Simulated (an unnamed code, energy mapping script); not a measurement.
**EuS in the rock-salt structure: exchange couplings from total energies**

Aim: the exchange couplings of EuS in the rock-salt structure from the energies of a few collinear orders, and the ordering temperature that they give.

Method: PBE with 15 % exact exchange on Eu f, ortho-atomic projectors; plane waves, collinear spin, no spin–orbit coupling, in the unnamed code.

**What experiment says.**

For EuS, rock salt (NaCl type) (spark plasma sintered compact, 1200 C), “The Influence of Yb Doping and Sintering Conditions on the Magnetocaloric and Mechanical Properties of EuS” (2022, pmc:9457925) gives, by powder X-ray diffraction: lattice constant a (cubic lattice constant, sintered at 1200 C (unit not printed …) 5.9691 Å [Sintered polycrystal; unit not printed; table column headed sulfurization condition …].

For EuS, rocksalt (bulk EuS, quoted from earlier work), “Interlayer coupling in EuS/SrS, EuS/PbSe and EuS/PbTe magnetic semiconductor superlatices” (2008, arxiv:0809.2529) quotes earlier work: ordering temperature (Curie temperature, unpressurised) 16.6 K [Literature value quoted from a cited high-pressure neutron diffraction study.].

## (1) Starting point

It takes space group Fm-3m (No. 225, cubic). Conventional cell: a = 5.998 Å, b = 5.998 Å, c = 5.998 Å, α = 90.00°, β = 90.00°, γ = 90.00°. Nearest to Eu lie 6 S at 3.00 Å. Nearest to S lie 6 Eu at 3.00 Å. rocksalt prototype, lattice guessed from radii. Farther neighbours and most contacts between anions are not listed.

Structure file:

```cif
data_structure
_symmetry_space_group_name_H-M 'P 1'
_symmetry_Int_Tables_number 1
_cell_length_a 4.2410
_cell_length_b 4.2410
_cell_length_c 4.2410
_cell_angle_alpha 60.000
_cell_angle_beta 60.000
_cell_angle_gamma 60.000
_cell_volume 53.94
loop_
_atom_site_label
_atom_site_type_symbol
_atom_site_fract_x
_atom_site_fract_y
_atom_site_fract_z
_atom_site_occupancy
Eu1 Eu 0.00000 0.00000 0.00000 1
S2 S 0.50000 0.50000 0.50000 1
```

This cell was built for the study (rocksalt prototype, lattice guessed from radii), not taken from an experiment; the compound need not form in this structure.

The cell was relaxed beforehand in the unnamed code under PBE with U = 6 eV on Eu f, ortho-atomic projectors, from parallel moments.

Exact exchange inside the open shell alone is meant to stand in for a hybrid functional at about the cost of a +U run; the other states stay uncorrected.

## (2) Order 1: parallel, cell A of 4 atoms

The parallel order is the zero of energy for this cell and mesh.

The input, input.yaml:

```yaml
crystal:
  lattice:
    - [0.0, -2.998857262, -2.998857262]
    - [0.0, 2.998857262, -2.998857262]
    - [5.997714524, 0.0, 0.0]
  atoms:
    - { symbol: Eu, position: [0.5, 0.5, 0.5], spin: 7.0 }
    - { symbol: Eu, position: [0.0, 0.0, 0.0], spin: 7.0 }
    - { symbol: S, position: [0.5, 0.5, 0.0] }
    - { symbol: S, position: [0.0, 0.0, 0.5] }
magnetization:
  spin_polarized: true
kpoints:
  mp_grid: { grid: [6, 6, 5] }
hamiltonian:
  xc: pbe
  hubbard:
    sites: [{ species: Eu, l: f, exx: { coeff: 0.15 } }]
    projectors: ortho-atomic
scf:
  occupations: { method: fermi_dirac, width: 0.05 }
output:
  eigenvalues: true
```

Run with:

```bash
$ dft run input.yaml --threads 4 --pin off --max-ram 8192MiB --backend cpu --events-out ev --progress --plain --runs-dir out
```

Numbers of over 12 decimals in the logs are rounded to 6 here.

The program printed:

```text
Engine: dft, aarch64-unknown-linux-gnu
Pseudopotentials: kind: paw
Pseudopotential: Eu, paw, valence charge 17, recommended cutoff 420 eV (normal), Eu.paw
Pseudopotential: S, paw, valence charge 6, recommended cutoff 420 eV (normal), S.paw
Functional definition: PBE
  parameter kappa = 0.804
  parameter beta = 0.066725
  exchange = pbe_x(kappa = kappa, mu = beta*pi^2/3)
  correlation = pbe_c(beta = beta)
Crystal: 4 atoms, lattice volume = 107.877 Å³
Basis set: ecut = 420 eV, 2101 PW (Γ)
Bands: 36, of which v1, the nominal top of the filled ones, is band 23 counted from 1 (22 counted from 0)
Symmetry: 32 space group operations
Space group: Fm-3m (ITA 225), of the structure as read, at distance tolerance 4.8e-5 Å
Magnetic group: BNS 225.116 (UNI 1618), of the structure as read, at distance tolerance 4.8e-5 Å
k-points: 30 of 180
Non-local potential: Eu, projectors of the file, l = 0: 3, l = 1: 2, l = 2: 2, l = 3: 3
Non-local potential: S, projectors of the file, l = 0: 2, l = 1: 2, l = 2: 2
PAW form: soft (Blöchl's): semilocal exchange-correlation on the pseudo side does not see the compensation charge
PAW one-centre angular grid: Eu, 590 points (default); XC on 64 Gauss nodes
PAW one-centre angular grid: S, 110 points (default); XC on 64 Gauss nodes
Initial density: superposition of atomic densities (chi_scale 0.1, normalization cell)
Starting moments: Σ|m| = 14 μB on 2 of 4 sites
Initial wavefunctions: pseudopotential atomic-orbital guess
Functional: x = pbe(κ = 0.804, μ = 0.219515), c = pbe(β = 0.066725)
SCF iter   1: F=—  HF=-19326.606743 eV  |F-HF|=—  |Δ(HF+E_count)|=         —  Δρ=2.78e-1 (↑2.78e-1 ↓2.10e-1)  dr2=5.85e0  dr2_m=5.87e1  M=14.000 μB ∫|m|=14.493 μB  β_m=1.00  ethr=3.10e-3  ⟨swp⟩=6.1  Hψ=8225  notcnv=0
preconditioner: auto → Resta (q_TF=auto, 2.367 Å⁻¹)  ε∞=5.7  [insulator: Δε(μ)=0.621 eV  Ē_g=10.662 eV  σ=0.050 eV  W_gap=1.00  n_scr=28 (ndim 8)  ℏωp=23.2 eV  f_vac=0.000  D(μ)=0.00/eV (n_scr^D=0)  ε∞_Penn≈5.7]
spin=Collinear: Resta preconditioning applied to the charge; magnetization (m = ρ↑ − ρ↓) channel mixes plain (no charge-response kernel on spin).
SCF iter   2: F=—  HF=-19313.592212 eV  |F-HF|=—  |Δ(HF+E_count)|=    1.30e1  Δρ=4.21e-2 (↑4.21e-2 ↓2.26e-2)  dr2=1.28e0  dr2_m=8.80e-1  M=14.000 μB ∫|m|=14.321 μB  β_m=1.00  ethr=3.10e-3  ⟨swp⟩=3.6  Hψ=6157  notcnv=0  defer=118
SCF iter   3: F=—  HF=-19319.963047 eV  |F-HF|=—  |Δ(HF+E_count)|=    6.37e0  Δρ=8.45e-3 (↑8.45e-3 ↓7.28e-3)  dr2=2.82e-1  dr2_m=1.48e-2  M=13.972 μB ∫|m|=14.251 μB  β_m=1.00  ethr=2.79e-3  ⟨swp⟩=3.8  Hψ=5890  notcnv=0  defer=122
SCF iter   4: F=—  HF=-19324.230787 eV  |F-HF|=—  |Δ(HF+E_count)|=    4.27e0  Δρ=4.31e-3 (↑3.37e-3 ↓4.31e-3)  dr2=4.64e-2  dr2_m=5.22e-3  M=13.986 μB ∫|m|=14.279 μB  β_m=1.00  ethr=6.13e-4  ⟨swp⟩=3.1  Hψ=4597  notcnv=0  defer=142
SCF iter   5: F=—  HF=-19327.783540 eV  |F-HF|=—  |Δ(HF+E_count)|=    3.55e0  Δρ=6.31e-3 (↑6.31e-3 ↓3.56e-3)  dr2=1.19e-2  dr2_m=2.14e-2  M=13.969 μB ∫|m|=14.248 μB  β_m=0.30  ethr=1.01e-4  ⟨swp⟩=3.7  Hψ=5362  notcnv=0  defer=132
SCF iter   6: F=—  HF=-19329.144974 eV  |F-HF|=—  |Δ(HF+E_count)|=    1.36e0  Δρ=4.06e-3 (↑1.70e-3 ↓4.06e-3)  dr2=4.48e-3  dr2_m=7.96e-3  M=13.985 μB ∫|m|=14.261 μB  β_m=1.00  ethr=2.58e-5  ⟨swp⟩=2.6  Hψ=4453  notcnv=0  defer=127
SCF iter   7: F=—  HF=-19329.898129 eV  |F-HF|=—  |Δ(HF+E_count)|=   7.53e-1  Δρ=4.10e-3 (↑4.10e-3 ↓1.40e-3)  dr2=8.43e-3  dr2_m=7.01e-3  M=13.972 μB ∫|m|=14.243 μB  β_m=0.30  ethr=9.74e-6  ⟨swp⟩=3.5  Hψ=4814  notcnv=0  defer=123
SCF iter   8: F=—  HF=-19330.200896 eV  |F-HF|=—  |Δ(HF+E_count)|=   3.03e-1  Δρ=1.44e-3 (↑1.21e-3 ↓1.44e-3)  dr2=6.90e-5  dr2_m=1.72e-3  M=13.982 μB ∫|m|=14.256 μB  β_m=1.00  ethr=9.74e-6  ⟨swp⟩=2.1  Hψ=3970  notcnv=0  defer=119
SCF iter   9: F=—  HF=-19330.346646 eV  |F-HF|=—  |Δ(HF+E_count)|=   1.46e-1  Δρ=5.58e-4 (↑3.54e-4 ↓5.58e-4)  dr2=2.88e-4  dr2_m=1.10e-4  M=13.985 μB ∫|m|=14.262 μB  β_m=1.00  ethr=1.50e-7  ⟨swp⟩=3.2  Hψ=5483  notcnv=0  defer=115
SCF iter  10: F=—  HF=-19330.409008 eV  |F-HF|=—  |Δ(HF+E_count)|=   6.24e-2  Δρ=1.40e-3 (↑1.40e-3 ↓2.27e-4)  dr2=1.26e-3  dr2_m=6.47e-4  M=13.980 μB ∫|m|=14.256 μB  β_m=0.30  ethr=1.50e-7  ⟨swp⟩=3.3  Hψ=5592  notcnv=0  defer=111
SCF iter  11: F=—  HF=-19330.438537 eV  |F-HF|=—  |Δ(HF+E_count)|=   2.95e-2  Δρ=3.33e-4 (↑2.26e-4 ↓3.33e-4)  dr2=1.63e-4  dr2_m=3.39e-5  M=13.986 μB ∫|m|=14.263 μB  β_m=1.00  ethr=1.50e-7  ⟨swp⟩=3.4  Hψ=4919  notcnv=0  defer=109
SCF iter  12: F=—  HF=-19330.454407 eV  |F-HF|=—  |Δ(HF+E_count)|=   1.59e-2  Δρ=1.67e-4 (↑9.10e-5 ↓1.67e-4)  dr2=3.58e-5  dr2_m=8.51e-6  M=13.985 μB ∫|m|=14.262 μB  β_m=1.00  ethr=1.50e-7  ⟨swp⟩=2.4  Hψ=4276  notcnv=0  defer=109
SCF iter  13: F=—  HF=-19330.461863 eV  |F-HF|=—  |Δ(HF+E_count)|=   7.46e-3  Δρ=1.06e-4 (↑7.19e-5 ↓1.06e-4)  dr2=1.95e-5  dr2_m=2.85e-6  M=13.985 μB ∫|m|=14.261 μB  β_m=0.30  ethr=7.78e-8  ⟨swp⟩=2.3  Hψ=3915  notcnv=0  defer=109
Mixer restart at iter 13: flushing history
spin-set hold released at iteration 13 (site moments contracting): the magnetisation degrees of freedom join the quasi-Newton model from the next iteration; the mixer history was flushed
SCF iter  14: F=—  HF=-19330.465257 eV  |F-HF|=—  |Δ(HF+E_count)|=   3.39e-3  Δρ=1.34e-4 (↑1.34e-4 ↓1.27e-4)  dr2=1.35e-7  dr2_m=1.67e-5  M=13.985 μB ∫|m|=14.260 μB  β_m=0.61  ethr=4.24e-8  ⟨swp⟩=2.2  Hψ=3611  notcnv=0  defer=108
SCF iter  15: F=—  HF=-19330.468736 eV  |F-HF|=—  |Δ(HF+E_count)|=   3.48e-3  Δρ=2.95e-4 (↑2.95e-4 ↓9.63e-5)  dr2=1.28e-4  dr2_m=1.24e-5  M=13.986 μB ∫|m|=14.262 μB  β_m=0.50  ethr=2.17e-10  ⟨swp⟩=12.5  Hψ=12952  notcnv=0
SCF iter  16: F=—  HF=-19330.468724 eV  |F-HF|=—  |Δ(HF+E_count)|=   1.22e-5  Δρ=2.22e-4 (↑2.22e-4 ↓6.46e-5)  dr2=2.36e-5  dr2_m=1.99e-5  M=13.985 μB ∫|m|=14.259 μB  β_m=0.62  ethr=2.95e-10  ⟨swp⟩=3.8  Hψ=5568  notcnv=0  defer=2
SCF iter  17: F=—  HF=-19330.468723 eV  |F-HF|=—  |Δ(HF+E_count)|=   5.90e-7  Δρ=1.14e-4 (↑1.14e-4 ↓2.44e-5)  dr2=7.80e-6  dr2_m=4.65e-6  M=13.985 μB ∫|m|=14.260 μB  β_m=0.81  ethr=2.95e-10  ⟨swp⟩=2.5  Hψ=3738  notcnv=0  defer=2
SCF iter  18: F=-19330.468722 eV  HF=-19330.468722 eV  |F-HF|=4.72e-8  |Δ(HF+E_count)|=   9.82e-7  Δρ=9.42e-6 (↑9.42e-6 ↓3.53e-6)  dr2=4.40e-8  dr2_m=3.95e-8  M=13.985 μB ∫|m|=14.260 μB  ethr=2.17e-10  ⟨swp⟩=3.6  Hψ=7837  notcnv=0
SCF 1 converged in 18 iterations: F = -19330.468722 eV  dr2 = 4.40e-8
  greatest PAW one-centre occupation: 1.000 electrons in one spin orbital (limit 2), on the Eu atom at site 1 (counted from 0), in its partial waves of l = 0
SCF converged after 18 iterations
Magnetization: 13.9850 μB (29.9925 up, 16.0075 down)
Absolute magnetization: 14.2601 μB (∫|ρ↑−ρ↓|, with the PAW one-centre terms)
Spin contamination: 0.0221 ħ² per cell (⟨S²⟩ above its minimum at these occupations)
Per-site moments (μB) at R_I (Å): [(6.793138, 1.237028620575), (6.793138, 1.237028620575), (-0.063208, 1.237028620575), (-0.063208, 1.237028620575)]
Free energy (F): -19330.468722 eV
Harris-Foulkes:  -19330.468722 eV  (|F-HF|=4.72e-8)
Internal energy: -19330.454605 eV  (E = F + TS)
E sigma→0 (E₀):  -19330.461664 eV
Entropy (-TS):   -0.014117 eV (-3.529 meV/atom)
Fermi energy:    9.994718 eV
--- Per-component energies (eV) ---
  E_band       = -27.163569
  E_kinetic    = 917.859091
  E_local      = -4349.468145  (includes V_loc(G=0)·N_el)
  E_nonlocal   = 1003.507327
  E_hartree    = 1721.509767
  E_xc         = -551.229568
  E_vxc        = -583.903585  (∫ρ·V_xc dr)
  E_hubbard    = 15.268113  (on-site DFT+U / exact-exchange correction)
  E_vhub       = -4.086219  (the Hubbard potential's part of the band-sum identity)
  E_paw        = -13976.710730  (= ΣΔE_a)
  E_vpaw       = -454.108595  (= ΣTr[D̂ρ^β])
  E_aug_tail   = 0.000003  (compensation charges beyond the density's cutoff)
  E_ewald      = -4111.190463
  E_smearing   = -0.014117  (= −TS)
  E_closure    = 0.000000  (closes the sum)
  Σ components = -19330.468722   (vs F -19330.468722, Δ=0.00e0)
--- On-site exact exchange (per corrected site; eV) ---
  site 0 (l=f): alpha=0.1500 dc=exchange radial=all-electron (raw norm 1.0000)  F^k = [27.9791, 12.9884, 8.0906, 5.8044]  J_bar=1.0479  alpha(F0-J_bar)=4.0397
           E_x^HF=-114.840092  E_dc=-165.733802  alpha(E_x^HF-E_dc)=7.634056
  site 1 (l=f): alpha=0.1500 dc=exchange radial=all-electron (raw norm 1.0000)  F^k = [27.9791, 12.9884, 8.0906, 5.8044]  J_bar=1.0479  alpha(F0-J_bar)=4.0397
           E_x^HF=-114.840092  E_dc=-165.733802  alpha(E_x^HF-E_dc)=7.634056
--- Band table (eV; the first three rows and the last of 60) ---
  k-point 0 ↑: bands = [... 19 lower, 9.6055, 9.6055, 9.6246, 9.6360, 9.6391, 9.6391, 9.6430, 9.8529, ... 9 higher]
  k-point 1 ↑: bands = [... 19 lower, 9.5981, 9.5981, 9.6209, 9.6209, 9.6318, 9.6366, 9.7018, 9.8531, ... 9 higher]
  k-point 2 ↑: bands = [... 19 lower, 9.5868, 9.5868, 9.5926, 9.5926, 9.6049, 9.6605, 9.7257, 9.8588, ... 9 higher]
  k-point 29 ↓: bands = [... 19 lower, 13.2022, 14.2851, 14.2851, 14.8799, 14.8799, 15.3168, 15.3168, 15.3561, ... 9 higher]
Occupation matrices written to <dir>
```

It took 9.7 s on 4 threads of Arm Neoverse V1, shared host; peak memory 0.59 GiB; 34 s of CPU time.

Reading the cycles: dr2 is the Hartree energy of the density residual (eV), the measure of convergence; HF is the Harris–Foulkes estimate of the energy, which meets the free energy F at convergence.

Spin moment in the sphere by atom:

```
atom  spin moment in the sphere (μB)
 Eu1                            6.79
 Eu2                            6.79
  S3                           -0.06
  S4                           -0.06
```

The run ends ferromagnetic.

## (3) Order 2: compensated +−, cell A of 4 atoms

This order reverses 8 of the 12 neighbours at 4.24 Å, 0 of the 6 neighbours at 6.00 Å and 16 of the 24 neighbours at 7.35 Å, counted for an average magnetic atom.

input.yaml, as its differences from that of step 2:

```diff
@@ -7,3 +7,3 @@
     - { symbol: Eu, position: [0.5, 0.5, 0.5], spin: 7.0 }
-    - { symbol: Eu, position: [0.0, 0.0, 0.0], spin: 7.0 }
+    - { symbol: Eu, position: [0.0, 0.0, 0.0], spin: -7.0 }
     - { symbol: S, position: [0.5, 0.5, 0.0] }
```

The program printed:

```text
[...]
Crystal: 4 atoms, lattice volume = 107.877 Å³
Basis set: ecut = 420 eV, 2101 PW (Γ)
Bands: 36, of which v1, the nominal top of the filled ones, is band 23 counted from 1 (22 counted from 0)
Symmetry: 16 space group operations
[...]
k-points: 30 of 180
[...]
Starting moments: Σ|m| = 14 μB on 2 of 4 sites
Starting magnetic order: antiferromagnet; a translation exchanges its spin sublattices: spin-degenerate at every k-point
[...]
SCF iter   1: F=—  HF=-19326.770370 eV  |F-HF|=—  |Δ(HF+E_count)|=         —  Δρ=2.47e-1 (↑2.47e-1 ↓2.47e-1)  dr2=6.00e0  dr2_m=5.90e1  M=0.000 μB ∫|m|=14.292 μB  β_m=1.00  ethr=3.10e-3  ⟨swp⟩=6.1  Hψ=8919  notcnv=0  defer=7
[...]
SCF iter   2: F=—  HF=-19313.539699 eV  |F-HF|=—  |Δ(HF+E_count)|=    1.32e1  Δρ=3.44e-2 (↑3.44e-2 ↓3.38e-2)  dr2=1.32e0  dr2_m=8.92e-1  M=-0.000 μB ∫|m|=14.070 μB  β_m=1.00  ethr=3.10e-3  ⟨swp⟩=3.6  Hψ=6105  notcnv=0  defer=442
[...]
spin=Collinear: Kerker preconditioning applied to the charge; magnetization (m = ρ↑ − ρ↓) channel mixes plain (no charge-response kernel on spin).
SCF iter   3: F=—  HF=-19319.948205 eV  |F-HF|=—  |Δ(HF+E_count)|=    6.41e0  Δρ=8.50e-3 (↑8.50e-3 ↓8.11e-3)  dr2=3.24e-1  dr2_m=1.75e-2  M=-0.027 μB ∫|m|=13.924 μB  β_m=0.30  ethr=2.88e-3  ⟨swp⟩=3.1  Hψ=4345  notcnv=0  defer=415
[...]
SCF iter  17: F=-19330.421882 eV  HF=-19330.421882 eV  |F-HF|=4.30e-9  |Δ(HF+E_count)|=   4.75e-8  Δρ=3.98e-6 (↑3.98e-6 ↓2.37e-6)  dr2=2.25e-8  dr2_m=3.37e-9  M=0.000 μB ∫|m|=13.928 μB  ethr=2.17e-10  ⟨swp⟩=13.0  Hψ=11742  notcnv=0
SCF 1 converged in 17 iterations: F = -19330.421882 eV  dr2 = 2.25e-8
[...]
SCF converged after 17 iterations
Magnetization: 0.0000 μB (23.0000 up, 23.0000 down)
Absolute magnetization: 13.9276 μB (∫|ρ↑−ρ↓|, with the PAW one-centre terms)
[...]
Per-site moments (μB) at R_I (Å): [(6.769410, 1.237028620575), (-6.769387, 1.237028620575), (0.023380, 1.237028620575), (-0.023383, 1.237028620575)]
Free energy (F): -19330.421882 eV
[...]
Internal energy: -19330.403706 eV  (E = F + TS)
E sigma→0 (E₀):  -19330.412794 eV
Entropy (-TS):   -0.018176 eV (-4.544 meV/atom)
Fermi energy:    10.002822 eV
[...]
--- On-site exact exchange (per corrected site; eV) ---
[...]
E_x^HF=-115.092755  E_dc=-165.974241  alpha(E_x^HF-E_dc)=7.632223
[...]
E_x^HF=-115.092081  E_dc=-165.973603  alpha(E_x^HF-E_dc)=7.632228
--- Band table (eV; the first three rows and the last of 60) ---
  k-point 0 ↑: bands = [... 19 lower, 9.7028, 9.7028, 9.8707, 9.9674, 9.9674, 11.1042, 11.5682, 11.5682, ... 9 higher]
  k-point 1 ↑: bands = [... 19 lower, 9.6798, 9.7808, 9.7851, 9.9472, 9.9472, 11.4042, 11.5116, 11.9694, ... 9 higher]
  k-point 2 ↑: bands = [... 19 lower, 9.6486, 9.7333, 9.9286, 9.9286, 10.0612, 10.9314, 11.9856, 12.5609, ... 9 higher]
  k-point 29 ↓: bands = [... 19 lower, 9.6819, 9.6887, 9.7132, 9.7202, 11.4076, 11.4076, 13.0900, 13.0900, ... 9 higher]
Occupation matrices written to <dir>
```

Elapsed: 8.7 s, on 4 threads; peak memory 0.6 GiB.

Spin moment in the sphere by atom:

```
atom  spin moment in the sphere (μB)
 Eu1                            6.77
 Eu2                           -6.77
  S3                            0.02
  S4                           -0.02
```

The run ends antiferromagnetic, 24.43 meV a magnetic atom above the parallel order of its cell (energies taken at zero occupation width, not the printed F).

## (4) Order 3: parallel, cell B of 4 atoms

A new cell needs its own zero of energy.

This run holds the same structure in another cell (c 5.998 → 7.346 Å, α 90.0 → 73.2°, β 90.0 → 73.2°, γ 90.0 → 60.0°).

input.yaml, the sections that differ from step 3:

```yaml
crystal:
  lattice:
    - [0.0, -2.998857262, -2.998857262]
    - [-2.998857262, 0.0, -2.998857262]
    - [2.998857262, 2.998857262, -5.997714524]
  atoms:
    - { symbol: Eu, position: [0.5, 0.5, 0.5], spin: 7.0 }
    - { symbol: Eu, position: [0.0, 0.0, 0.0], spin: 7.0 }
    - { symbol: S, position: [0.75, 0.75, 0.75] }
    - { symbol: S, position: [0.25, 0.25, 0.25] }
kpoints:
  mp_grid: { grid: [7, 7, 7] }
# magnetization, hamiltonian, scf, output: as in step 3
```

The program printed:

```text
[...]
Crystal: 4 atoms, lattice volume = 107.877 Å³
Basis set: ecut = 420 eV, 2123 PW (Γ)
Bands: 36, of which v1, the nominal top of the filled ones, is band 23 counted from 1 (22 counted from 0)
Symmetry: 24 space group operations
[...]
k-points: 44 of 343
[...]
Starting moments: Σ|m| = 14 μB on 2 of 4 sites
[...]
k-point 0 ↑: bands = [... 19 lower, 9.5268, 9.6475, 9.6492, 9.6492, 9.6520, 9.6643, 9.6643, 9.6705, ... 9 higher]
  k-point 1 ↑: bands = [... 19 lower, 9.5307, 9.6395, 9.6395, 9.6477, 9.6517, 9.6703, 9.6703, 9.6734, ... 9 higher]
  k-point 2 ↑: bands = [... 19 lower, 9.5422, 9.6154, 9.6154, 9.6484, 9.6511, 9.6843, 9.6894, 9.6894, ... 9 higher]
  k-point 43 ↓: bands = [... 19 lower, 13.9555, 14.7361, 14.7977, 14.8922, 15.0403, 15.2140, 15.3123, 15.3499, ... 9 higher]
Occupation matrices written to <dir>
[key lines of the parts left out:]
SCF converged after 17 iterations
Magnetization: 13.9917 μB (29.9959 up, 16.0041 down)
Free energy (F): -19330.467540 eV
Fermi energy:    10.006108 eV
```

It took 14 s on 4 threads; peak memory 0.67 GiB.

The run ends ferromagnetic. For each magnetic atom its energy differs from the parallel run of the first cell by 0.50 meV, an error that one common reference would have brought in.

## (5) Order 4: compensated +−, cell B of 4 atoms

This order reverses 6 of the 12 neighbours at 4.24 Å, 6 of the 6 neighbours at 6.00 Å and 12 of the 24 neighbours at 7.35 Å, counted for an average magnetic atom.

input.yaml, as its differences from that of step 4:

```diff
@@ -7,3 +7,3 @@
     - { symbol: Eu, position: [0.5, 0.5, 0.5], spin: 7.0 }
-    - { symbol: Eu, position: [0.0, 0.0, 0.0], spin: 7.0 }
+    - { symbol: Eu, position: [0.0, 0.0, 0.0], spin: -7.0 }
     - { symbol: S, position: [0.75, 0.75, 0.75] }
```

The program printed:

```text
[...]
Crystal: 4 atoms, lattice volume = 107.877 Å³
Basis set: ecut = 420 eV, 2123 PW (Γ)
Bands: 36, of which v1, the nominal top of the filled ones, is band 23 counted from 1 (22 counted from 0)
Symmetry: 12 space group operations
[...]
k-points: 44 of 343
[...]
Starting moments: Σ|m| = 14 μB on 2 of 4 sites
[...]
k-point 1 ↑: bands = [... 19 lower, 9.7031, 9.8001, 9.8960, 9.8960, 11.3366, 11.6013, 11.6353, 11.6353, ... 9 higher]
  k-point 2 ↑: bands = [... 19 lower, 9.7032, 9.7675, 9.8607, 9.8607, 11.4715, 11.8530, 11.8530, 12.0538, ... 9 higher]
  k-point 43 ↓: bands = [... 19 lower, 9.6582, 9.6807, 9.7015, 9.7160, 11.4385, 11.5875, 13.3853, 13.7670, ... 9 higher]
Occupation matrices written to <dir>
[key lines of the parts left out:]
SCF converged after 19 iterations
Magnetization: -0.0000 μB (23.0000 up, 23.0000 down)
Free energy (F): -19330.420487 eV
Fermi energy:    9.991827 eV
```

Wall time 86 s (4 threads); peak memory 2 GiB; 5.5 min of CPU time.

The run ends antiferromagnetic, 25.61 meV a magnetic atom above the parallel order of its cell (energies taken at zero occupation width, not the printed F).

[end of part 1 of 2]

[Logs and program files are shortened in this print: banners, set-up blocks, solver, clock and traceback lines can be left out without a mark of their own.]

[Logs are printed without paths, hosts, clocks, repeated set-up lines and the standing remarks that a program may print on its own settings, such as how far it seeks lower states.]

[Hosts, paths, dates, database ids (printed as entryN), source tags and the programs' standing remarks are cut or masked in the printed files.]

[Where a cell is said to come from a database of computed structures, the database is the Materials Project.]
